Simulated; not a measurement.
# InSe (R3m): a band-gap study from r2SCAN to G0W0 at the band limit, part 2 of 2

Aim: a best estimate of the quasiparticle gap of InSe (R3m), with each correction and its cost laid out.

Density functionals, hybrids, G0W0, plane waves, PAW. Known limits of the many-body steps: not at the basis limit; screening runs away on this mesh; no spin-orbit coupling.

So far. Step 10 (G0W0, 4×4×4 mesh, 751 empty bands, screening to 200 eV): Against the run with 4×4×4 mesh, 349 empty bands, screening to 120 eV, the gap moves by −0.009 eV. Step 11 (G0W0@HSE06, 4×4×4 mesh, 349 empty bands, screening to …): Against the run with 4×4×4 mesh, 349 empty bands, screening to 120 eV on r2SCAN, the gap moves by +0.16 eV, while the start moved by +0.32 eV.

The database entry behind the starting cell differs from later determinations by our own check (c about 1.5 % long), so it need not match the best structure at ambient conditions.

In doubt: masses and optical values from hybrid runs of this build are listed as unsure (step 11), which bears on the screening that GW takes from such a start.

## 12. G0W0@r2SCAN, 4×4×4 mesh, 349 empty bands, screening to 120 eV, plasmon pole

A plasmon pole stands in for the full frequency dependence of the screening; this run shows what that costs in accuracy.

This step: G0W0 on r2SCAN, plane waves, PAW.

Input file input.yaml:

```yaml
crystal:
  lattice:
    - [2.0, 1.1547005384, 8.44]
    - [-2.0, 1.1547005384, 8.44]
    - [0.0, -2.3094010768, 8.44]
  atoms:
    - { symbol: In, position: [0.0, 0.0, 0.0] }
    - { symbol: In, position: [0.1114, 0.1114, 0.1114] }
    - { symbol: Se, position: [0.6165, 0.6165, 0.6165] }
    - { symbol: Se, position: [0.8281, 0.8281, 0.8281] }
kpoints:
  mp_grid: { grid: [4, 4, 4] }
hamiltonian:
  xc: r2scan
scf:
  occupations: { method: fixed }
gw:
  n_empty_bands: 349
  ecut_chi: 120
  qp_bands: [v2, c2]
  qp_kpoints: band_edges
  screening: { model: godby_needs }
```

Run with:

```bash
dft run input.yaml --threads 3 --pin off --max-ram 92160MiB --backend cuda --events-out ev --progress --plain --runs-dir out --devices 1 --max-vram 13GiB  # rebuilt from the run's record
```

The job ended after 73 s (1 × NVIDIA H100 80GB HBM3 (shared by 6 runs) with 3 threads of AMD EPYC 7R13 (Zen 3), shared host; peak memory 3.1 GiB; 2.6 min of CPU time).

Numbers from this step:

```yaml
bands_summed: 378
plasmon_pole_fit_frequency: 26.15 eV
rpa_eps_infinity_on_this_mesh_eigenvalues: 7.956, 7.956, 10.49
plane_waves_in_the_screening_matrix: 363
g0w0_gap_on_the_mesh: 1.408 eV
k_of_the_valence_top: -0.5, -0.5, -0.5
k_of_the_conduction_bottom: -0.5, -0.5, -0.5
starting_gap_on_the_mesh: 0.8639 eV
least_direct_g0w0_gap_on_the_computed_points: 1.408 eV
```

Against the run with 4×4×4 mesh, 349 empty bands, screening to 120 eV, the gap moves by +0.03 eV.

## 13. G0W0@r2SCAN, 4×4×4 mesh, 349 empty bands, screening to 120 eV, hard PAW files

Other atomic data (hard PAW) test the pseudisation: the cutoff goes from 500 to 870 eV and the valence electrons from 58 to 74, which opens shells that were frozen.

input.yaml, as its differences from that of step 12:

```diff
@@ -14,2 +14,3 @@
   xc: r2scan
+  pseudopotentials: { kind: paw, source: dft }
 scf:
@@ -21,2 +22,2 @@
   qp_kpoints: band_edges
-  screening: { model: godby_needs }
+  screening: { model: contour_deformation }
```

Run time: 3.1 min. Hardware: 1 × NVIDIA H100 80GB HBM3 (shared by 6 runs) with 3 threads; peak memory 5.4 GiB; 4.7 min of CPU time.

Numbers from this step:

```yaml
bands_summed: 386
rpa_eps_infinity_on_this_mesh_eigenvalues: 7.951, 7.951, 10.38
plane_waves_in_the_screening_matrix: 363
g0w0_gap_on_the_mesh: 1.397 eV
k_of_the_valence_top: -0.5, -0.5, -0.5
k_of_the_conduction_bottom: -0.5, -0.5, -0.5
starting_gap_on_the_mesh: 0.8706 eV
least_direct_g0w0_gap_on_the_computed_points: 1.397 eV
```

Against the run with 4×4×4 mesh, 349 empty bands, screening to 120 eV, the gap moves by +0.018 eV.

## 14. G0W0@LDA, 4×4×4 mesh, 349 empty bands, screening to 120 eV

This step: G0W0 on LDA, plane waves, PAW.

input.yaml, as its differences from that of step 13:

```diff
@@ -13,4 +13,3 @@
 hamiltonian:
-  xc: r2scan
-  pseudopotentials: { kind: paw, source: dft }
+  xc: lda
 scf:
```

The job ended after 34 s (1 × NVIDIA H100 80GB HBM3 (shared by 6 runs) with 3 threads; peak memory 1.6 GiB).

Numbers from this step:

| Quantity | Value |
| --- | --- |
| bands summed | 378 |
| RPA ε∞ on this mesh (eigenvalues) | 11.21, 11.21, 309.3 |
| plane waves in the screening matrix | 363 |
| G0W0 gap on the mesh | 0.8141 eV |
| k of the valence top | -0.5, -0.5, -0.5 |
| k of the conduction bottom | -0.5, -0.5, -0.5 |
| starting gap on the mesh | 0.2102 eV |
| least direct G0W0 gap on the computed points | 0.8141 eV |

Against the run with 4×4×4 mesh, 349 empty bands, screening to 120 eV on HSE06, the gap moves by −0.73 eV, while the start moved by −0.97 eV.

## 15. The ladder

Times are wall times on 1 × NVIDIA H100 80GB HBM3 (shared by 6 runs) with 3 threads of AMD EPYC 7R13 (Zen 3), shared host, good to a factor of about two. G0W0 rows are gaps on the mesh, lowered by the amount that the mesh misses the start's edges, a rough step that assumes the same correction there.

```
                                      level  gap (eV)  least direct gap (eV)     time
                                     r2SCAN      0.87                   0.87    6.8 s
                                        LDA      0.22                   0.22    7.4 s
                                 r2SCAN+SOC      0.85                   0.85     14 s
                                      HSE06      1.18                   1.18     23 s
                                       PBE0      1.78                   1.78     26 s
              G0W0@r2SCAN (123 empty bands)      1.34                      -     33 s
              G0W0@r2SCAN (349 empty bands)      1.38                      -     80 s
              G0W0@r2SCAN (751 empty bands)      1.37                      -  1.8 min
               G0W0@HSE06 (349 empty bands)      1.54                      -  1.9 min
G0W0@r2SCAN (349 empty bands, plasmon pole)      1.41                      -     73 s
    G0W0@r2SCAN (349 empty bands, hard PAW)      1.40                      -  3.1 min
                 G0W0@LDA (349 empty bands)      0.81                      -     34 s
```

## 16. Adding up the best estimate

```
                          term      eV  running total (eV)
    G0W0 on the mesh, top rung   1.370               1.370
    to the limit (rungs level)  +0.000               1.370
spin-orbit change, from r2SCAN  −0.022               1.348
```

Changes that are not added in, each against a run with equal bands and cutoff:

```
                                 change     eV
                            start HSE06  +0.16
plasmon pole in place of full frequency  +0.03
                         hard PAW files  +0.02
                              start LDA  −0.56
```

## 17. What came out

| Quantity | Value |
| --- | --- |
| r2SCAN gap | 0.87 eV, direct |
| HSE06 | 1.18 eV |
| PBE0 | 1.78 eV |
| G0W0, top rung on the mesh | 1.37 eV |
| best estimate, G0W0@r2SCAN with spin-orbit change | 1.35 eV |
| GW settings of the top rung | 4×4×4 mesh, 751 empty bands, screening to 200 eV |
| known limits | one-shot GW, static lattice; one k mesh, untested |

**Reading.** The best estimate for G0W0@r2SCAN is 1.35 eV, direct on the mesh, against 0.85 eV at the start (both with spin-orbit coupling). The rungs lie within 0.04 eV of each other (1.343, 1.379 and 1.370 eV), no line can be drawn, and the top one is taken as the limit, which leaves about that much open. Of the changes left open the largest, −0.56 eV, comes from starting at LDA. Among the functionals HSE06 comes nearest: −0.19 eV from the estimate without its spin-orbit term (1.37 eV). That ranking leans on the start chosen for G0W0. The RPA ε∞ on the GW mesh averages 8.8 against 7.3 from perturbation theory, which takes a denser mesh of its own: the GW mesh overstates the screening, which tends to leave the correction low. All runs took 15 min, 71 % of it in G0W0.

[Paths, hosts, dates, memory and timing lines, banners, echoed tables and standing remarks are left out of the program output.]

[Logs are printed without paths, hosts, clocks, repeated set-up lines and the standing remarks that a program may print on its own settings, such as how far it seeks lower states.]

[Runs of the session that timed out or met a known fault of the program may be left out.]

[Cells called generated may have been cut or substituted from an entry of the Crystallography Open Database or the Materials Project.]

[Hosts, paths, dates, database ids (printed as entryN), source tags and the programs' standing remarks are cut or masked in the printed files.]
